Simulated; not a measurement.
**H_i (antibonding, by P) (0) in a 54-atom cell of GaP (F-43m)**

Aim: the structure, spin and electronic states of H_i (antibonding, by P) in GaP (F-43m) with charge 0. The model is a cell of 54 host atoms with 1 H put in.

Method: plane-wave PAW DFT, r2SCAN and HSE06; relaxation and single points of a defect supercell.

### 1. Starting point

The cell holds 55 atoms: 27 Ga, 27 P and 1 H. Cell: a = 11.565 Å, b = 11.565 Å, c = 11.565 Å, α = 60.0°, β = 60.0°, γ = 60.0°. It derives from GaP (space group F-43m). Nearest the centre at fractional (0.533, 0.533, 0.200): H55 at 0.00 Å, P26 at 1.43 Å, Ga33 at 2.32 Å, Ga45 at 2.32 Å, Ga49 at 2.32 Å, P30 at 2.81 Å, P8 at 2.81 Å, P20 at 2.81 Å.

As a file:

```xyz
55
Lattice="0.0000 8.1774 8.1774 8.1774 0.0000 8.1774 8.1774 8.1774 0.0000" Properties=species:S:1:pos:R:3 pbc="T T T"
Ga    0.0000    0.0000    0.0000
P     4.0887    4.0887    4.0887
Ga    2.7258    2.7258    0.0000
P     6.8145    6.8145    4.0887
Ga    5.4517    5.4517    0.0000
P     9.5404    9.5404    4.0887
Ga    2.7258    0.0000    2.7258
P     6.8145    4.0887    6.8145
Ga    5.4516    2.7258    2.7258
P     9.5403    6.8145    6.8145
Ga    8.1774    5.4517    2.7258
P    12.2662    9.5404    6.8145
Ga    5.4517    0.0000    5.4517
P     9.5404    4.0887    9.5404
Ga    8.1774    2.7258    5.4517
P    12.2662    6.8145    9.5404
Ga   10.9033    5.4517    5.4517
P    14.9920    9.5404    9.5404
Ga    0.0000    2.7258    2.7258
P     4.0887    6.8145    6.8145
Ga    2.7258    5.4516    2.7258
P     6.8145    9.5403    6.8145
Ga    5.4517    8.1774    2.7258
P     9.5404   12.2662    6.8145
Ga    2.7258    2.7258    5.4516
P     6.8145    6.8145    9.5403
Ga    5.4516    5.4516    5.4516
P     9.5403    9.5403    9.5403
Ga    8.1774    8.1774    5.4516
P    12.2662   12.2662    9.5403
Ga    5.4517    2.7258    8.1774
P     9.5404    6.8145   12.2662
Ga    8.1774    5.4516    8.1774
P    12.2662    9.5403   12.2662
Ga   10.9033    8.1774    8.1774
P    14.9920   12.2662   12.2662
Ga    0.0000    5.4517    5.4517
P     4.0887    9.5404    9.5404
Ga    2.7258    8.1774    5.4517
P     6.8145   12.2662    9.5404
Ga    5.4517   10.9033    5.4517
P     9.5404   14.9920    9.5404
Ga    2.7258    5.4517    8.1774
P     6.8145    9.5404   12.2662
Ga    5.4516    8.1774    8.1774
P     9.5403   12.2662   12.2662
Ga    8.1774   10.9033    8.1774
P    12.2662   14.9920   12.2662
Ga    5.4517    5.4517   10.9033
P     9.5404    9.5404   14.9920
Ga    8.1774    8.1774   10.9033
P    12.2662   12.2662   14.9920
Ga   10.9033   10.9033   10.9033
P    14.9920   14.9920   14.9920
H     5.9889    5.9889    8.7147
```

Screening for the image-charge correction: ε∞ = 10.68, ε0 = 12.72, computed on the host (DFPT, PBEsol).

The cell's shortest repeat is 11.6 Å.

Spin is on, and the cell's moment is fixed at 1 μB.

### 2. Geometry, r2SCAN

Each atom starts 0.05 Å or so off its site in a random direction: a symmetric start keeps its symmetry, and would miss off-centre moves and Jahn–Teller distortions. Forces are taken on a 2×2×2 shifted mesh. The electron count is odd, so at least one spin is unpaired; this run locks the moment at 1 μB.

q0_M1.relax/input.yaml reads:

```yaml
crystal:
  lattice:
    - [0.0, 2.7258125, 2.7258125]
    - [2.7258125, 0.0, 2.7258125]
    - [2.7258125, 2.7258125, 0.0]
  atoms:
    - { symbol: Ga, position: [0.0, 0.0, 0.0] }
    - { symbol: P, position: [0.75, 0.75, 0.75] }
  supercell: [3, 3, 3]
  defects:
    - { interstitial: { symbol: H, position: [0.532852, 0.532852, 0.199519] } }
basis:
  ecutwfc: 500
  xc_grid: 2
hamiltonian:
  xc: r2scan
  pseudopotentials: { kind: paw, paw: { folder: soft_1 } }
kpoints:
  mp_grid: { grid: [2, 2, 2], shift: [0.5, 0.5, 0.5] }
magnetization:
  spin_polarized: true
  initial_magnetization: 1
  spin_locking: { lock_magnetization: hard }
scf:
  occupations: { method: fixed }
  max_iter: 100
output:
  forces: true
  charged_corrections:
    epsilon: 10.68
    static_epsilon: 12.72
    defect_position: [0.532852, 0.532852, 0.199519]
relax:
  f_tol: 0.02
  max_steps: 60
  random_displacement: { amplitude: 0.05, seed: 223 }
checkpoint:
  write: "../q0_M1.relax.run"
  compress: false
  write_wavefunctions: true
  write_every: 100000
```

The run is started by

```
dft run input.yaml --threads 32 --pin off --max-ram 84787MiB --backend cuda --events-out ev --progress --plain --runs-dir out --max-vram 78GiB
```

Numbers of over 12 decimals in the logs are rounded to 6 here.

Output:

```text
[... repeated set-up lines and file paths are left out, and long positions are rounded to six places ...]
Warning: This run holds its total moment fixed (magnetization.spin_locking.lock_magnetization: hard) and mixes its density by anderson or broyden (scf.mixing.algorithm, typed or taken by auto). [...]
Engine: dft, aarch64-unknown-linux-gnu
Pseudopotentials: kind: paw
Pseudopotential: Ga, paw, valence charge 13, recommended cutoff 500 eV (meta_gga), soft_1/Ga.paw
Pseudopotential: P, paw, valence charge 5, recommended cutoff 500 eV (meta_gga), soft_1/P.paw
Pseudopotential: H, paw, valence charge 1, recommended cutoff 500 eV (meta_gga), soft_1/H.paw
Functional definition: r2SCAN
  parameter k0 = 0.174
  parameter k1 = 0.065
  parameter a1 = 4.9479
  exchange = r2scan_x(k0 = k0, k1 = k1, a1 = a1)
  correlation = r2scan_c
[...]
Crystal: 55 atoms, lattice volume = 1093.658 Å³
Basis set: ecut = 500 eV, 27725 PW (Γ), exchange–correlation on 180×180×180 points (8 copies of the dense FFT grid, shifted against one another)
Bands: 299, of which v1, the nominal top of the filled ones, is band 244 counted from 1 (243 counted from 0)
Symmetry: 1 space group operations
k-points: 4 of 8 (time reversal used)
Non-local potential: Ga, projectors of the file, l = 0: 2, l = 1: 2, l = 2: 3, l = 3: 1
Non-local potential: P, projectors of the file, l = 0: 2, l = 1: 2, l = 2: 1
Non-local potential: H, projectors of the file, l = 0: 2, l = 1: 1
PAW form: soft (Blöchl's): semilocal exchange-correlation on the pseudo side does not see the compensation charge
PAW frozen core: Ga, regenerated for the run's functional (the file was generated under x = pbe(κ = 0.804, μ = 0.219515), c = pbe(β = 0.066725))
PAW frozen core: P, regenerated for the run's functional (the file was generated under x = pbe(κ = 0.804, μ = 0.219515), c = pbe(β = 0.066725))
PAW one-centre angular grid: Ga, 590 points (default); XC on 160 Gauss nodes
PAW one-centre angular grid: P, 302 points (default); XC on 160 Gauss nodes
PAW one-centre angular grid: H, 302 points (default); XC on 160 Gauss nodes
Initial density: superposition of atomic densities (chi_scale 0.1, normalization cell)
Starting moments: Σ|m| = 1 μB on 55 of 55 sites
Initial wavefunctions: pseudopotential atomic-orbital guess
[...]
Functional: x = r2scan, c = r2scan; τ floored in thin density (d = 2e-4 eV/Å³)
SCF iter   1: F=—  HF=-122876.774345 eV  |Δ(HF+E_count)|=         —  Δρ=2.51e-2 (↑2.45e-2 ↓2.51e-2)  dr2=2.32e1  dr2_τ=1.43e-1  dr2_m=6.10e-2  M=1.000 μB ∫|m|=1.028 μB  Hψ=8525
preconditioner: auto → Resta (q_TF=auto, 2.384 Å⁻¹)  ε∞=4.0  [insulator: Δε(μ)=0.839 eV  Ē_g=14.250 eV  n_scr=258 (ndim 8)  ℏωp=24.8 eV  f_vac=0.000  ε∞_Penn≈4.0]
spin=Collinear: Resta preconditioning applied to the charge; magnetization (m = ρ↑ − ρ↓) channel mixes plain (no charge-response kernel on spin).
SCF iter   2: F=—  HF=-122875.745309 eV  |Δ(HF+E_count)|=    1.03e0  Δρ=1.90e-2 (↑1.90e-2 ↓1.87e-2)  dr2=1.21e1  dr2_τ=1.70e-2  dr2_m=3.06e-3  M=1.000 μB ∫|m|=1.166 μB  Hψ=3290  κ⁻¹=1.0e0(r=1)
[...]
SCF iter  11: F=-122876.072443 eV  HF=-122876.072437 eV  |Δ(HF+E_count)|=   1.55e-5  Δρ=1.01e-5 (↑9.83e-6 ↓1.01e-5)  dr2=2.04e-6  dr2_τ=2.51e-8  dr2_m=2.92e-8  M=1.000 μB ∫|m|=1.154 μB  Hψ=6972
SCF 1 converged in 11 iterations: F = -122876.072443 eV  dr2 = 2.04e-6
  greatest PAW one-centre occupation: 0.993 electrons in one spin orbital (limit 2), on the Ga atom at site 44 (counted from 0), in its partial waves of l = 2
relax step   1: F+E_penalty+E_count = -122876.07244307 eV  Δ(F+E_penalty+E_count) = +0.000e0 eV  max|allowed force component| = 1.449e0 eV/Å  Δτ_max = 0.0000 Å  (11 SCF iters, dr2 threshold 1.00e-5 eV, accepted)
[... the SCF cycles and remarks between the steps are left out from here to the last step ...]
relax step   2: F+E_penalty+E_count = -122876.99969764 eV  Δ(F+E_penalty+E_count) = -9.273e-1 eV  max|allowed force component| = 5.858e-1 eV/Å  Δτ_max = 0.1961 Å  (8 SCF iters, dr2 threshold 1.00e-4 eV, accepted)
relax step   3: F+E_penalty+E_count = -122877.17103889 eV  Δ(F+E_penalty+E_count) = -1.713e-1 eV  max|allowed force component| = 6.392e-2 eV/Å  Δτ_max = 0.1463 Å  (8 SCF iters, dr2 threshold 2.14e-5 eV, accepted)
relax step   4: F+E_penalty+E_count = -122877.17413548 eV  Δ(F+E_penalty+E_count) = -3.097e-3 eV  max|allowed force component| = 2.903e-2 eV/Å  Δτ_max = 0.0292 Å  (9 SCF iters, accepted)
[...]
SCF 5 converged in 9 iterations: F = -122877.174405 eV  dr2 = 3.98e-9
relax step   5: F+E_penalty+E_count = -122877.17440521 eV  Δ(F+E_penalty+E_count) = -2.697e-4 eV  max|allowed force component| = 1.606e-2 eV/Å  Δτ_max = 0.0124 Å  (9 SCF iters, accepted)
[...]
NSCF: frozen V_eff on 4 k-points
the band table was solved once a step of the walk had ended and its energy, with any forces and stress, was formed, with the checks that follow a solve (11727 applications of the Hamiltonian). They found nothing against the state; [...]
[...]
iter 1 solved again at ethr=1.00e-12 eV; its pass at ethr=3.10e-3 eV (dr2=4.20e-9 eV) is discarded
SCF iter   1: F=—  HF=-122877.174405 eV  |Δ(HF+E_count)|=         —  Δρ=3.33e-7 (↑3.26e-7 ↓3.33e-7)  dr2=3.99e-9  dr2_τ=1.70e-11  dr2_m=4.42e-11  M=1.000 μB ∫|m|=1.174 μB  Hψ=8588
[...]
SCF iter   2: F=-122877.174405 eV  HF=-122877.174405 eV  |Δ(HF+E_count)|=   2.39e-9  Δρ=2.50e-7 (↑2.50e-7 ↓2.50e-7)  dr2=2.40e-9  dr2_τ=9.02e-12  dr2_m=8.23e-13  M=1.000 μB ∫|m|=1.174 μB  Hψ=3358
SCF 6 converged in 2 iterations: F = -122877.174405 eV  dr2 = 2.40e-9
[...]
NSCF: frozen V_eff on 4 k-points
the band table was solved once a step of the walk had ended and its energy, with any forces and stress, was formed, with the checks that follow a solve (8563 applications of the Hamiltonian). They found nothing against the state; [...]
SCF converged after 2 iterations
Stability not checked: this state was not tested for a lower state beside it, because the mixer in use, unlike msr1, does not test its closes by its own steps (another_mixer; see scf.mixing.algorithm and scf.lower_state_search)
Magnetization: 1.0000 μB (244.0000 up, 243.0000 down)
Absolute magnetization: 1.1627 μB (∫|ρ↑−ρ↓|, with the PAW one-centre terms)
Spin contamination: 0.0065 ħ² per cell (⟨S²⟩ above its minimum at these occupations)
Per-site moments (μB) at R_I (Å): [(0.000122923, 0.973211), (0.00129821, 0.972525), (0.00179295, 0.970882), [... 6 left out ...]
Free energy (F): -122877.174405 eV
Harris-Foulkes:  -122877.174405 eV  (|F-HF|=2.34e-9)
Internal energy: -122877.174405 eV  (E = F + TS)
E sigma→0 (E₀):  -122877.174405 eV
Fermi energy:    7.689536 (↑ 7.689536, ↓ 6.764883) eV
--- Per-component energies (eV) ---
  E_band       = -1823.336540
  E_kinetic    = 4879.546546
  E_local      = -45272.368119  (includes V_loc(G=0)·N_el)
  E_nonlocal   = -1595.243164
  E_hartree    = 27482.946271
  E_xc         = -3405.343101
  E_vxc        = -3339.728942  (∫ρ·V_xc dr)
  E_paw        = -69470.797187  (= ΣΔE_a)
  E_vpaw       = -11621.491851  (= ΣTr[D̂ρ^β])
  E_aug_tail   = 0.000748  (compensation charges beyond the density's cutoff)
  E_vtau       = 160.055758  (kinetic-family band-sum trace: ∫τ·v_τ [+ j·A + Jᵃ·Aᵃ] dr)
  E_ewald      = -35475.830895
  E_core_change = -20.085504  (= ΣΔE_core)
  E_smearing   = -0.000000  (= −TS)
  E_closure    = -0.000000  (closes the sum)
  Σ components = -122877.174405   (vs F -122877.174405, Δ=0.00e0)
--- Forces (eV/Å), atoms counted from 1 ---
  atom   1  Ga    -0.00079227     0.00102363    -0.00026941
  atom   2  P      0.00002750    -0.00000407    -0.00030087
  [... 4 atoms left out ...]
  [... 49 more lines of this table ...]
  max |Σ_I F_I| component: 4.07e-4 eV/Å
--- Band table (eV; the first three rows and the last of 8) ---
  k-point 0 ↑: bands = ["-8.2091", "-8.2077", "-8.2077", "-8.2030", "-8.2017", "-8.2010", "-8.2009", "-8.1954", "-8.1927", "-8.1927", [... rest cut ...]
  k-point 1 ↑: bands = ["-8.2162", "-8.2107", "-8.2101", "-8.2046", "-8.2043", "-8.1974", "-8.1960", "-8.1927", "-8.1915", "-8.1902", [... rest cut ...]
--- Relaxed structure (5 steps of the walk, 5 accepted, 0 SCFs on fresh bases) ---
  F+E_penalty+E_count = -122877.17440521 eV   max|allowed force component| = 1.606e-2 eV/Å
  atoms:
    - { symbol: Ga, position: [0.000493, 0.000519, 0.000913] }
    - { symbol: P, position: [0.251109, 0.251125, 0.251009] }
    [... 4 atoms left out ...]
  [... 49 more lines of this table ...]
```

Wall time 16 s (1 × NVIDIA GB200 with 32 threads of Arm Neoverse V2, shared host); peak memory 5 GiB; 83 s of CPU time.

The steps of the relaxation:

```
step  energy less that of the first step (eV)  largest force component (eV/Å)
   1                                   0.0000                          1.4489
   2                                  -0.9273                          0.5858
   3                                  -1.0986                          0.0639
   4                                  -1.1017                          0.0290
   5                                  -1.1020                          0.0161
```

The atoms that moved most (Å, from the sites as typed, ahead of the random displacement, the mean shift of all atoms taken out):

```
atom      dx      dy      dz  length
 H55  -0.203  -0.203  -0.204   0.352
 P26  -0.164  -0.164  -0.164   0.284
Ga33   0.082  -0.033  -0.033   0.095
Ga45  -0.033   0.082  -0.033   0.095
Ga49  -0.033  -0.033   0.082   0.095
 P10   0.028   0.017  -0.003   0.033
 P22   0.017   0.028  -0.003   0.033
 P14   0.028  -0.003   0.017   0.033
```

The largest force component ends at 0.0161 eV/Å, within the tolerance of 0.02 eV/Å. The energy fell by 1.10 eV, counted from the randomly displaced start.

Neighbours of H55 at the end:

```
atom  distance (Å)
 P26         1.498
Ga33         2.528
Ga45         2.528
Ga49         2.528
  P8         2.631
 P20         2.632
 P30         2.633
Ga27         3.072
Ga31         3.073
Ga43         3.073
```

### 3. Single point

This run also reports how far each state near the gap is spread, and the spin density at the nuclei.

q0_M1.semi/input.yaml reads:

```yaml
crystal:
  checkpoint: "../q0_M1.relax.run"
  host: checkpoint
basis:
  ecutwfc: 500
  xc_grid: 2
hamiltonian:
  xc: r2scan
  pseudopotentials: { kind: paw, paw: { folder: soft_1 } }
kpoints:
  mp_grid: { grid: [2, 2, 2], shift: [0.5, 0.5, 0.5] }
magnetization:
  spin_polarized: true
  initial_magnetization: 1
  spin_locking: { lock_magnetization: hard }
scf:
  occupations: { method: fixed }
  max_iter: 100
output:
  forces: true
  charged_corrections:
    epsilon: 10.68
    static_epsilon: 12.72
    defect_position: [0.532852, 0.532852, 0.199519]
  eigenvalues: true
  eigenstates: { localisation: true }
  efg: {}
checkpoint:
  read: "../q0_M1.relax.run"
  write: "../q0_M1.semi.run"
  compress: false
  write_wavefunctions: false
  write_every: 100000
```

Output:

```text
[...]
crystal.checkpoint: the structure is that of <dir>, a `relax` run, at its step 5: its result, under r2scan at a charge of 0 e; 55 atoms read, 0 with a starting moment; crystal.structure_sha256 for this input is
[...]
device memory: the entry about to start is reckoned to put 24.9 GiB on a device that reports 161.3 GiB free (of which the cap on the GPU budget leaves the run 78.0 GiB)
GPU FFT provider: cuFFT
GPU libraries: cuBLAS 13.8.1, cuFFT 12.4.0, cuSOLVER 12.3.2
GPU matrix products: emulated (plane waves: as basis.precision tells), large ones in fixed point in workspaces of 1.00 GiB
Crystal: 55 atoms, lattice volume = 1093.658 Å³
Basis set: ecut = 500 eV, 27725 PW (Γ), exchange–correlation on 180×180×180 points (8 copies of the dense FFT grid, shifted against one another)
Bands: 299, of which v1, the nominal top of the filled ones, is band 244 counted from 1 (243 counted from 0)
Symmetry: 1 space group operations
[...]
k-points: 4 of 8 (time reversal used)
[...]
Stability of the state it starts from, as read at its close in the collinear treatment: not read, because the mixer in use, unlike msr1, does not test its closes by its own steps (another_mixer); its run was given moments
Starting moments: Σ|m| = 1 μB on 55 of 55 sites; this step starts from the density that it was given
[...]
GPU buffer pool allocated for 729000 grid points (all kernels)
GPU transforms: local potential and band sums: pruned to the plane-wave sphere, on 90×90×90
[...]
SCF iter   1: F=—  HF=-122877.174405 eV  |Δ(HF+E_count)|=         —  Δρ=2.51e-7 (↑2.51e-7 ↓2.51e-7)  dr2=2.39e-9  dr2_τ=9.11e-12  dr2_m=9.44e-13  M=1.000 μB ∫|m|=1.174 μB  Hψ=5888
[...]
SCF iter   2: F=-122877.174405 eV  HF=-122877.174405 eV  |Δ(HF+E_count)|=   1.11e-9  Δρ=1.96e-7 (↑1.96e-7 ↓1.95e-7)  dr2=1.48e-9  dr2_τ=5.30e-12  dr2_m=5.68e-14  M=1.000 μB ∫|m|=1.174 μB  Hψ=3248
SCF 1 converged in 2 iterations: F = -122877.174405 eV  dr2 = 1.48e-9
[...]
this state was not tested for a lower state beside it, because the mixer in use, unlike msr1, does not test its closes by its own steps (another_mixer; see scf.mixing.algorithm and scf.lower_state_search)
SCF converged after 2 iterations
Magnetization: 1.0000 μB (244.0000 up, 243.0000 down)
Absolute magnetization: 1.1627 μB (∫|ρ↑−ρ↓|, with the PAW one-centre terms)
[...]
Per-site moments (μB) at R_I (Å): [(0.000122919, 0.973211), (0.00129822, 0.972525), (0.00179295, 0.970882), [... 6 left out ...]
Free energy (F): -122877.174405 eV
[...]
Internal energy: -122877.174405 eV  (E = F + TS)
E sigma→0 (E₀):  -122877.174405 eV
Fermi energy:    7.689534 (↑ 7.689534, ↓ 6.764883) eV
[...]
--- Forces (eV/Å), atoms counted from 1 ---
  atom   1  Ga    -0.00079340     0.00102398    -0.00027006
  atom   2  P      0.00002728    -0.00000406    -0.00030071
  [... 4 atoms left out ...]
  [... 49 more lines of this table ...]
  max |Σ_I F_I| component: 4.17e-4 eV/Å
--- PAW observables at the nuclei: V_zz in 10²¹ V/m², potentials from the cell's mean, atoms counted from 1 ---
  [...]
--- Band table (eV; the first three rows and the last of 8) ---
[...]
```

The job ended after 7.8 s (1 × NVIDIA GB200 with 32 threads; peak memory 3.2 GiB).

From eigenstates.tsv, first k-point; energies on the run's zero. The participation number counts the atoms that a state is spread over, of 55; bands count from 0.

```
spin  band  energy (eV)  occupation  participation  largest share on  share
down   237        5.929        1.00           39.9               P36   0.04
down   238        5.987        1.00           45.3                P6   0.03
down   239        6.194        1.00           45.7               P16   0.03
down   240        6.194        1.00           45.7               P54   0.03
down   241        6.765        1.00           43.1               P50   0.03
down   242        6.765        1.00           43.1               P34   0.03
down   243        8.115        0.00           13.0              Ga51   0.18
down   244        8.995        0.00           49.0               Ga5   0.03
down   245        9.041        0.00           54.0              Ga19   0.02
down   246        9.041        0.00           54.0              Ga29   0.02
down   247        9.127        0.00           52.1              Ga51   0.04
  up   238        5.974        1.00           44.4                P6   0.04
  up   239        6.179        1.00           45.7               P16   0.03
  up   240        6.179        1.00           45.7               P54   0.03
  up   241        6.752        1.00           43.0               P50   0.03
  up   242        6.752        1.00           43.0               P34   0.03
  up   243        7.431        1.00           10.6              Ga51   0.21
  up   244        8.986        0.00           49.6               Ga5   0.03
  up   245        9.025        0.00           54.2              Ga19   0.02
  up   246        9.025        0.00           54.2              Ga29   0.02
  up   247        9.104        0.00           51.6              Ga51   0.04
  up   248        9.357        0.00           44.6              Ga25   0.05
```

Under r2SCAN at the first k-point of a 2×2×2 shifted mesh, the highest filled state is spin up, spread over 11 of 55 atoms, and the lowest empty one, 0.68 eV above it, is spin down, spread over 13 of 55 atoms.

The largest moments in the atoms' spheres: H55 0.13, Ga51 0.11, P44 0.02, P32 0.02, P28 0.02, Ga33 0.02 μB.

(Part 1 of 2 ends here.)

[Logs are printed without paths, hosts, clocks, repeated set-up lines and the standing remarks that a program may print on its own settings, such as how far it seeks lower states.]

[Hosts, paths, dates, database ids (printed as entryN), source tags and the programs' standing remarks are cut or masked in the printed files.]

[A defect's name tells the site on which it was built; relaxed atoms can leave that site.]

[For some hosts the program warned that the k-mesh of the response run may be too coarse for force constants and the static dielectric constant; such warnings are not shown here.]
